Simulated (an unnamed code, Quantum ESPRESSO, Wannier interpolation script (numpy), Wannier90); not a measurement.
# MnHg: anisotropy of the anomalous Hall effect

The moments of MnHg are set along different axes. Does the Hall vector follow them, and does its size change?

Method: PBE, plane waves, spinors with spin–orbit coupling; Wannier interpolation on the unnamed code's states.

## 1. The structure

The structure is cubic, space group Pm-3m (No. 221). Conventional cell: a = 3.315 Å, b = 3.315 Å, c = 3.315 Å, α = 90.00°, β = 90.00°, γ = 90.00°. Nearest to Mn lie 8 Hg at 2.87 Å. Nearest to Hg lie 8 Mn at 2.87 Å. Farther neighbours are not listed.

The cell is taken from the Crystallography Open Database. 

## 2. Self-consistent run, the unnamed code

Without spin–orbit coupling the anomalous Hall conductivity of a collinear magnet vanishes, so the run uses two-component states. It also sets the energy scale for the windows of the Wannier step. With the coupling on, the direction of the moments lowers the symmetry and decides which components may be finite. A path through the zone is solved too, as a test for the model.

Starting order: parallel moments, majority spin along (0.00, 0.00, 1.00).

input.yaml reads:

```yaml
crystal:
  lattice:
    - [3.315, 0.0, 0.0]
    - [0.0, 3.315, 0.0]
    - [0.0, 0.0, 3.315]
  atoms:
    - { symbol: Mn, position: [0.5, 0.5, 0.5], spin: 3.5, spin_axis: [0.0, 0.0, 1.0] }
    - { symbol: Hg, position: [0.0, 0.0, 0.0] }
kpoints:
  mp_grid: { grid: [6, 6, 6] }
  band_path:
    path:
      - [0.0, 0.0, 0.0]
      - [0.0, 0.5, 0.0]
      - [0.5, 0.5, 0.0]
      - [0.0, 0.0, 0.0]
      - [0.5, 0.5, 0.5]
      - [0.0, 0.5, 0.0]
    npoints: 15
scf:
  occupations: { method: fermi_dirac, width: 0.05 }
  n_extra_bands: 19
  max_iter: 120
hamiltonian:
  xc: pbe
  pseudopotentials: { kind: nc_fr }
magnetization:
  noncollinear: true
  spin_orbit: true
basis:
  ecutwfc: 1040.0
output:
  write_bands: true
  eigenvalues: true
checkpoint:
  write: ck
```

On the command line:

```console
$ dft run input.yaml --threads 2 --pin off --max-ram 6144MiB --backend cpu --events-out ev --progress --plain --runs-dir out
```

Numbers of over 12 decimals in the logs are rounded to 6 here.

What it wrote:

```text
Warning: basis.ecutwfc = 1040 eV is below the records' recommended 1306.14654 eV, and the density's cutoff is lower with it unless basis.ecutrho_ratio is high enough to keep the records' density cutoff: compare with a run at a higher cutoff
scf.n_extra_bands = 19 over 35 filled bands (N_el = 35.0): the run solves 54 bands
Engine: dft, aarch64-unknown-linux-gnu
Pseudopotentials: kind: nc_fr
[...]
k-point 0: bands = [... 31 lower, 14.0153, 14.0647, 16.7002, 16.7026, 17.8000, 17.8384, 17.8714, 20.1953, ... 15 higher]
  k-point 1: bands = [... 31 lower, 13.8567, 13.9555, 16.4578, 16.6059, 17.3537, 17.5155, 17.7835, 18.4676, ... 15 higher]
  k-point 2: bands = [... 31 lower, 13.5103, 13.8409, 14.4245, 15.3953, 16.4102, 16.8799, 17.0165, 17.6816, ... 15 higher]
  k-point 39: bands = [... 31 lower, 14.4574, 14.6868, 14.9225, 16.6326, 16.7517, 18.3050, 18.3081, 19.7326, ... 15 higher]
[key lines of the parts left out:]
SCF converged after 11 iterations
Magnetization: |M| = 4.0338 μB,  M = (+0.0000, +0.0000, +4.0338) μB
Free energy (F): -7503.410941 eV
Fermi energy:    16.370802 eV
```

It took 58 s on 2 threads of Arm Neoverse V2, shared host; peak memory 0.75 GiB.

Numbers from this step:

```yaml
fermi_energy: 16.37 eV
magnetization: 4.034 μB
```

The run ends ferromagnetic, in the typed pattern.

The cutoff lies under the one recommended for these potentials, to save time; total energies need not be converged at it.

## 3. The Wannier set

Hall sums need up to millions of k-points, far too many to solve directly. Wannier functions carry the Hamiltonian from a coarse mesh to any point. States in the frozen window are kept exactly on the mesh, and the wide outer window gives the s and p orbitals states to project on.

Trial orbitals: Mn 4s, Mn 4p, Mn 3d, Hg 6s, Hg 6p and Hg 5d (36 spinor functions). The windows are counted from the Fermi energy of the run before: outer to 35.9 eV above it, frozen to 3.0 eV.

input.yaml, the sections that differ from step 2:

```yaml
kpoints:
  mp_grid: { grid: [6, 6, 6] }
checkpoint:
  read: ck
  post_process_only: true
output:
  wannier:
    kmesh: [4, 4, 4]
    projections:
      - { species: Mn, l: s, shell: 4 }
      - { species: Mn, l: p, shell: 4 }
      - { species: Mn, l: d, shell: 3 }
      - { species: Hg, l: s, shell: 6 }
      - { species: Hg, l: p, shell: 6 }
      - { species: Hg, l: d, shell: 5 }
    seedname: w
    disentanglement:
      window: [6.48, 52.31]
      frozen_window: [6.48, 19.37]
      conv_tol: 1.0e-07
      mix: 1.0
    minimise: true
    conv_tol: 1.0e-05
    max_iter: 1500
    write_tb: true
    ahc: { kmesh: [16, 16, 16], sigma_tolerance_s_per_cm: 10.0 }
# crystal, scf, hamiltonian, magnetization, basis: as in step 2
```

What it wrote:

```text
[...]
Mn: the file doesn't list 4p, so it is added from the neutral free atom
Hg: the file doesn't list 6p, so it is added from the neutral free atom
[...]
Crystal: 2 atoms, lattice volume = 36.429 Å³
Basis set: ecut = 1040 eV, 2777 PW (Γ)
Bands: 54, of which v1, the nominal top of the filled ones, is band 35 counted from 1 (34 counted from 0)
Symmetry: 8 space group operations + 8 with time reversal
[...]
k-point 2: bands = [... 31 lower, 13.5103, 13.8409, 14.4245, 15.3953, 16.4102, 16.8799, 17.0165, 17.6816, ... 15 higher]
  k-point 39: bands = [... 31 lower, 14.4574, 14.6868, 14.9225, 16.6326, 16.7517, 18.3050, 18.3081, 19.7326, ... 15 higher]
Wannier search: line search 1 of at most 1500: gauge-dependent spread (as the search counts it) 16.3396198 Å², largest recent change 5.7e0 Å² and fall left 4.3e-2 Å² against conv_tol 1.0e-5 Å², 0 stops escaped
[key lines of the parts left out:]
Magnetization: |M| = 4.0338 μB,  M = (-0.0000, -0.0000, +4.0338) μB
Free energy (F): -7503.410941 eV
Fermi energy:    16.370802 eV
```

Run time: 3.1 min. Hardware: 2 threads; peak memory 1.1 GiB.

Read from the output:

```
gauge-invariant spread                         : 25.72 Å²
total spread                                   : 31.85 Å²
line searches of the spread                    : 38
subspace iterations                            : 38
mean miss of frozen states between mesh points : 0.01239 eV
```

The run warns that some states missed the solver's threshold; the test on the path below shows whether that reached the model.

## 4. Berry-phase sums

The Berry curvature peaks sharply where spin–orbit coupling splits states near the Fermi energy, so the sum is repeated on finer meshes, and a temperature smooths the occupation step.

A script picks the subspace from the projections, lowers the spread by a short descent, and takes spin and orbital operators from the orthonormalised projections. Pairs of states closer than 0.02 eV are damped in the spin and orbital sums (the key broadening serves the optics alone). Meshes are rounded to multiples of the Wannier mesh, and the results are averaged over the point group, which imposes its zeros and equalities. The tops of the windows are set anew from the energies on the Wannier mesh. Vectors are given as (σ_yz, σ_zx, σ_xy). The axis is that of the majority spin, which the programs print as a positive magnetization (up less down electrons); the magnetic moment of electrons points against their spin, so papers that count along it give the other sign.

berry.in reads:

```
seed = w
model = projections
fermi_energy = 16.37080
temperature = 300
threads = 2
electrons = 19
moments = 0.000 0.000 3.658  -0.000 0.000 0.021
meshes = 20 20 20  44 44 44  64 64 64
reduce_mesh = true
outer_window = 6.48 52.15
frozen_window = 6.48 19.37
subspace_iterations = 15
spread_steps = 150
start = atomic
broadening = 0.1
plane = -0.5 -0.0 -0.5  1 0 0  0 0 1
plane_points = 61
node_window = 0.2
node_mesh = 14
tight_binding_limit = true
bands_file = bands.tsv
path = 0 0 0  0 0.5 0  0.5 0.5 0  0 0 0  0.5 0.5 0.5  0 0.5 0
check_window = 1.5
```

On the command line:

```console
$ python berry.py berry.in
```

What it wrote:

```text
Wannier interpolation of Berry-phase quantities

 bands 92, functions 36, k-points 64 (4 4 4), neighbours 6
 states in the outer window: 65 to 75; frozen: 22 to 26
 subspace: Omega_I = 25.6469 A^2 after 15 iterations; least singular value of the projections 1.20e-01; spread descent 150 steps; share on the trial orbitals 0.9876
 total spread 31.7388 A^2
   n      centre (A)                     spread (A^2)
   1    1.6672    0.9866    1.6588     1.0005
   2    1.6571    2.3802    1.6577     1.0442
   3    1.6601    1.6562    0.9868     1.0074
   4    1.6579    1.6576    0.9336     1.0440
   5    0.9853    1.6475    1.6553     1.0013
   6    0.9341    1.6572    1.6572     1.0440
[...]
sums are averaged over 16 operations of the point group (8 with time reversal)
 Fermi level of the model for 19 electrons at 300 K: 16.2998 eV (-71 meV from the typed one)

 bands on the path within 1.5 eV of the Fermi level: miss against the run's own, r.m.s. 20.9 meV, largest 139 meV (673 levels)
 model ready after 18 s

 anomalous Hall conductivity at the Fermi level (S/cm)
   mesh            T = 0: yz          zx          xy    |  T: yz          zx          xy       seconds   points summed
   20   20   20          0.0         0.0       -58.3  |         0.0         0.0       -35.7       9.4      8000
   44   44   44          0.0         0.0       -41.1  |         0.0         0.0        20.6       9.4      8064
   64   64   64          0.0         0.0        60.5  |         0.0         0.0         8.5      30.2     25920
 mesh 20 20 20: spin Hall z:xy x:yz y:zx      81.0     -23.3     -57.9; orbital     795.1     933.3     952.6; Nernst   0.000   0.000  -0.448
 mesh 44 44 44: spin Hall z:xy x:yz y:zx     105.5     -13.1     -73.5; orbital     837.5     891.5     911.5; Nernst   0.000   0.000  -0.024
 mesh 64 64 64: spin Hall z:xy x:yz y:zx     101.6     -14.5     -75.5; orbital     831.7     879.1     904.2; Nernst   0.000   0.000  -0.170
 without the off-diagonal position elements, mesh 44 44 44, at T:         0.0         0.0        31.4
 largest part removed by the averaging on the shifted mesh 20 20 20 (noise of model and mesh): ahc 11, shc 30, ohc 167

 at the Fermi level, T = 300 K: states below 18.999, density of states 1.168 /eV a cell
 anomalous Nernst conductivity yz zx xy (A/(m K)):     0.000     0.000    -0.170
 plasma energies xx yy zz (eV):    5.999    5.999    5.797
 spin moment of the model (muB):    0.000    0.000    4.032
 orbital moment about the atoms (muB):   0.0000   0.0000   0.0250
 spin Hall conductivity ((hbar/e) S/cm); rows current, columns field
   x         0.0        0.0        0.0
             0.0        0.0      -14.5
             0.0       75.5        0.0
   y         0.0        0.0       14.5
             0.0        0.0        0.0
           -75.5        0.0        0.0
   z         0.0      101.6        0.0
          -101.6        0.0        0.0
             0.0        0.0        0.0
 orbital (atom-centred) Hall conductivity ((hbar/e) S/cm); rows current, columns field
   x         0.0        0.0        0.0
             0.0        0.0      879.1
             0.0     -904.2        0.0
   y         0.0        0.0     -879.1
             0.0        0.0        0.0
           904.2        0.0        0.0
   z         0.0      831.7        0.0
          -831.7        0.0        0.0
             0.0        0.0        0.0
[...]
curvature map on 61 x 61 points: largest |Omega| x y z (A^2)       30.9        2.7       17.9

 touching points of neighbouring bands within 0.2 eV: 16 found (3 s; the search isn't exhaustive)
    k (fractional)              lower band  E-EF (eV)  Chern number
  -0.2666   0.0665   0.0000       19       0.199 line or unresolved
  -0.0330  -0.2638   0.0000       19       0.196 line or unresolved
  -0.2637  -0.0210   0.0000       19       0.195 line or unresolved
  -0.2644   0.0430   0.0000       19       0.197 line or unresolved
  -0.0127  -0.2632   0.0000       19       0.195 line or unresolved
   0.0000   0.0000  -0.2611       19       0.195       -1
   0.2909   0.1668   0.0000       19       0.165 line or unresolved
   0.1928   0.3005   0.0000       19       0.116 line or unresolved
  -0.2846  -0.1483   0.0000       19       0.186 line or unresolved
   0.2640   0.0274   0.0000       19       0.195 line or unresolved
  -0.0488  -0.2649   0.0000       19       0.197 line or unresolved
   0.3154   0.2220   0.0000       19       0.019 line or unresolved
   0.1873   0.2980   0.0000       19       0.129 line or unresolved
   0.0000   0.0000   0.2611       19       0.195       +1
  -0.3324   0.2519   0.0000       19      -0.118 line or unresolved
   0.1887  -0.2995   0.0000       19       0.124 line or unresolved

 done after 79 s
```

Elapsed: 80 s, on 2 threads; peak memory 0.32 GiB.

Counting electrons on the dense mesh moves the Fermi energy by -71 meV from the typed one; the mesh and smearing of the self-consistent run and the miss of the model all enter. All sums of the script use the moved value.

The model follows the run's bands within 1.5 eV of the Fermi energy to 21 meV r.m.s. and 139 meV at worst, inside the 50 and 400 meV that were set as limits.

On the meshes from coarse to fine the Hall conductivity along the spin axis at 300 K reads -36, 21 and 8 S/cm. The value is small, and the last step changes it by about 12.

On the meshes from coarse to fine the spin Hall component z:xy at 300 K reads 81, 106 and 102 (hbar/e) S/cm. The last step changes it by about 4 %.

T = 300 K, mesh [64, 64, 64]. Anomalous Hall conductivity, xy against shift of the Fermi energy, zero at the neutral filling:

shift of the Fermi energy (eV), anomalous Hall conductivity, xy (S/cm) and a bar from the least value:
```
    -1.50       -146 #########
    -1.40       -154 #########
    -1.35       -176 ########
    -1.25       -218 ######
    -1.20       -223 ######
    -1.10       -272 ####
    -1.00       -295 ###
    -0.95       -324 ##
    -0.85       -371 #
    -0.75       -375 
    -0.70       -356 #
    -0.60       -238 ######
    -0.55       -237 ######
    -0.45       -233 ######
    -0.35       -178 ########
    -0.30       -138 #########
    -0.20        -73 ############
    -0.10        -22 ##############
    -0.05         -6 ##############
     0.00          8 ###############
     0.05         18 ###############
     0.10         17 ###############
     0.20        -34 #############
     0.30       -157 #########
     0.35       -154 #########
     0.45       -352 #
     0.55       -325 ##
     0.60       -386 
     0.70       -373 
     0.75        -85 ###########
     0.85        413 ##############################
     0.95        248 ########################
     1.00        -47 #############
     1.10        193 ######################
     1.20         86 ##################
     1.25       -156 #########
     1.35         -4 ##############
     1.40        251 ########################
     1.50        303 ##########################
```

T = 300 K, mesh [64, 64, 64]. Spin Hall conductivity, z:xy against shift of the Fermi energy, zero at the neutral filling:

```csv
shift of the Fermi energy (eV),"spin Hall conductivity, z:xy ((hbar/e) S/cm)"
-1.50,253
-1.40,209
-1.35,181
-1.25,136
-1.20,128
-1.10,144
-1.00,141
-0.95,140
-0.85,154
-0.75,197
-0.70,201
-0.60,171
-0.55,165
-0.45,165
-0.35,155
-0.30,149
-0.20,136
-0.10,121
-0.05,112
0.00,102
0.05,86.1
0.10,64.9
0.20,7.1
0.30,-61.4
0.35,-61.3
0.45,-94
0.55,-224
0.60,-257
0.70,-304
0.75,-267
0.85,-234
0.95,-182
1.00,-170
1.10,-112
1.20,-50.4
1.25,-9.4
1.35,-117
1.40,-93.1
1.50,-70.6
```

## 5. Self-consistent run, the unnamed code

The moments are set along another axis, and the chain is run anew.

Starting order: parallel moments, majority spin along (0.58, 0.58, 0.58).

input.yaml, the sections that differ from step 3:

```yaml
crystal:
  lattice:
    - [3.315, 0.0, 0.0]
    - [0.0, 3.315, 0.0]
    - [0.0, 0.0, 3.315]
  atoms:
    - { symbol: Mn, position: [0.5, 0.5, 0.5], spin: 3.5, spin_axis: [0.57735027, 0.57735027, 0.57735027] }
    - { symbol: Hg, position: [0.0, 0.0, 0.0] }
kpoints:
  mp_grid: { grid: [6, 6, 6] }
  band_path:
    path:
      - [0.0, 0.0, 0.0]
      - [0.0, 0.5, 0.0]
      - [0.5, 0.5, 0.0]
      - [0.0, 0.0, 0.0]
      - [0.5, 0.5, 0.5]
      - [0.0, 0.5, 0.0]
    npoints: 15
output:
  write_bands: true
  eigenvalues: true
checkpoint:
  write: ck
# scf, hamiltonian, magnetization, basis: as in step 3
```

On the command line:

```console
$ dft run input.yaml --threads 2 --pin off --max-ram 6144MiB --backend cpu --events-out ev --progress --plain --runs-dir out
```

What it wrote:

```text
[...]
Crystal: 2 atoms, lattice volume = 36.429 Å³
Basis set: ecut = 1040 eV, 2777 PW (Γ)
Bands: 54, of which v1, the nominal top of the filled ones, is band 35 counted from 1 (34 counted from 0)
Symmetry: 6 space group operations + 6 with time reversal
[...]
k-points: 32 of 216 (time reversal used)
[...]
k-point 0: bands = [... 31 lower, 14.0200, 14.0623, 16.7012, 16.7012, 17.8014, 17.8359, 17.8727, 20.1951, ... 15 higher]
  k-point 1: bands = [... 31 lower, 13.8311, 13.9647, 16.4552, 16.6070, 17.3905, 17.4843, 17.7837, 18.4539, ... 15 higher]
  k-point 2: bands = [... 31 lower, 13.4856, 13.8444, 14.4181, 15.4055, 16.4115, 16.9051, 16.9844, 17.6803, ... 15 higher]
  k-point 31: bands = [... 31 lower, 14.4556, 14.6883, 14.9224, 16.6326, 16.7517, 18.3064, 18.3064, 19.7308, ... 15 higher]
[key lines of the parts left out:]
SCF converged after 11 iterations
Magnetization: |M| = 4.0338 μB,  M = (+2.3289, +2.3289, +2.3289) μB
Free energy (F): -7503.410911 eV
Fermi energy:    16.370877 eV
```

It took 51 s on 2 threads; peak memory 0.75 GiB.

This step gave:

| Property | Result |
| --- | --- |
| Fermi energy | 16.37 eV |
| magnetization | 4.034 μB |

The run ends ferromagnetic, in the typed pattern.

## 6. Wannier functions

The Wannier step is made anew for this run.

Trial orbitals: Mn 4s, Mn 4p, Mn 3d, Hg 6s, Hg 6p and Hg 5d (36 spinor functions). The windows are counted from the Fermi energy of the run before: outer to 35.9 eV above it, frozen to 3.0 eV.

input.yaml, the sections that differ from step 5:

```yaml
kpoints:
  mp_grid: { grid: [6, 6, 6] }
checkpoint:
  read: ck
  post_process_only: true
output:
  wannier:
    kmesh: [4, 4, 4]
    projections:
      - { species: Mn, l: s, shell: 4 }
      - { species: Mn, l: p, shell: 4 }
      - { species: Mn, l: d, shell: 3 }
      - { species: Hg, l: s, shell: 6 }
      - { species: Hg, l: p, shell: 6 }
      - { species: Hg, l: d, shell: 5 }
    seedname: w
    disentanglement:
      window: [6.48, 52.31]
      frozen_window: [6.48, 19.37]
      conv_tol: 1.0e-07
      mix: 1.0
    minimise: true
    conv_tol: 1.0e-05
    max_iter: 1500
    write_tb: true
    ahc: { kmesh: [16, 16, 16], sigma_tolerance_s_per_cm: 50.0 }
# crystal, scf, hamiltonian, magnetization, basis: as in step 5
```

What it wrote:

```text
[...]
Mn: the file doesn't list 4p, so it is added from the neutral free atom
Hg: the file doesn't list 6p, so it is added from the neutral free atom
[...]
Crystal: 2 atoms, lattice volume = 36.429 Å³
Basis set: ecut = 1040 eV, 2777 PW (Γ)
Bands: 54, of which v1, the nominal top of the filled ones, is band 35 counted from 1 (34 counted from 0)
Symmetry: 6 space group operations + 6 with time reversal
[...]
k-point 31: bands = [... 31 lower, 14.4556, 14.6883, 14.9224, 16.6326, 16.7517, 18.3064, 18.3064, 19.7308, ... 15 higher]
[...]
WARN: <dir> 5588 periodic images of 4868 elements of H(R) lie 4.88e-4 to 1.95e-3 Å beyond their element's nearest image, near the 9.77e-4 Å window within which an element is shared among its images; whether they share it moves the interpolated H(k) by 1.1e-1 eV (Frobenius norm, root mean square over the Brillouin zone); at the model's own mesh points H(k) does not change
[key lines of the parts left out:]
Magnetization: |M| = 4.0338 μB,  M = (+2.3289, +2.3289, +2.3289) μB
Free energy (F): -7503.410911 eV
Fermi energy:    16.370877 eV
```

Wall time 2.3 min (2 threads); peak memory 1.1 GiB.

This step gave:

| Item | Value |
| --- | --- |
| gauge-invariant spread | 25.73 Å² |
| total spread | 31.86 Å² |
| line searches of the spread | 41 |
| subspace iterations | 38 |
| mean miss of frozen states between mesh points | 0.01190 eV |

The run warns that some states missed the solver's threshold; the test on the path below shows whether that reached the model.

(Part 1 of 2 ends here.)

[Logs and program files are shortened in this print: banners, set-up blocks, solver, clock and traceback lines can be left out without a mark of their own.]

[Logs are printed without paths, hosts, clocks, repeated set-up lines and the standing remarks that a program may print on its own settings, such as how far it seeks lower states.]

[Hosts, paths, dates, database ids (printed as entryN), source tags and the programs' standing remarks are cut or masked in the printed files.]

[Where a cell is said to come from a database of computed structures, the database is the Materials Project.]

[Lattice constants of own cells that a recipe calls measured were typed without a cited source.]

[This study's Quantum ESPRESSO runs used version 7.5.]
